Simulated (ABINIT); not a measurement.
## HfS2 (P-3m1): least direct gap against volume

The cell of HfS2 (P-3m1) is scaled evenly and the response computed anew at each volume, on one mesh. The atoms keep their fractional positions.

Cell: a, b, c = 3.640, 3.640, 6.056 Å (primitive vectors), 3 atoms.

Method: ABINIT 10.8.3, PBE, independent particles, k-mesh 12×12×6, Lorentzian half width 0.04 eV.

Launch of the response step: `optic optic.abi`. The series took 34.2 min in all, its band step included, on 4 threads of AMD EPYC (Zen 3), on a shared host.

```tsv
V/V₀	V (Å³, primitive cell)	least direct gap (eV)
0.94	65.30	1.9130
0.97	67.39	?
1.00	69.47	1.9425
1.03	71.56	1.9494
1.06	73.64	1.9518
```

For small changes the quantity should be close to linear in ln V.

Working, on the rows shown:

| x = ln(V/V₀) | y = least direct gap |
| --- | --- |
| -0.0618754 | 1.913 |
| 0 | 1.9425 |
| 0.0295588 | 1.9494 |
| 0.0582689 | 1.9518 |

Means: x̄ = 0.0064881, ȳ = 1.9392. Σ(x − x̄)(y − ȳ) = 0.002657, Σ(x − x̄)² = 0.007929. Slope = 0.002657 / 0.007929 = 0.3352; intercept = ȳ − slope · x̄ = 1.937. The line misses the rows shown by at most 0.0055 eV.

**Question.** Predict the last column of the withheld row from the fit.

**Answer.** At x = -0.030459 the line gives y = 1.9268 eV. The run gave 1.9306 eV, so the interpolation is off by 0.0038 eV, 10 % of the range in the table. The law describes these rows poorly: it misses even the rows shown by over a tenth of the range.

Between the rows on either side of x = 0 the slope is (1.9494 − 1.9306) / (0.029559 − (-0.030459)) = 0.3132. That is a volume deformation potential of 0.3 eV: the least direct gap on this mesh narrows by 3 meV for each per cent of compression. PBE gaps are as a rule too small. Spin-orbit coupling is left out.

[Logs are printed without paths, hosts, clocks, repeated set-up lines and the standing remarks that a program may print on its own settings, such as how far it seeks lower states.]
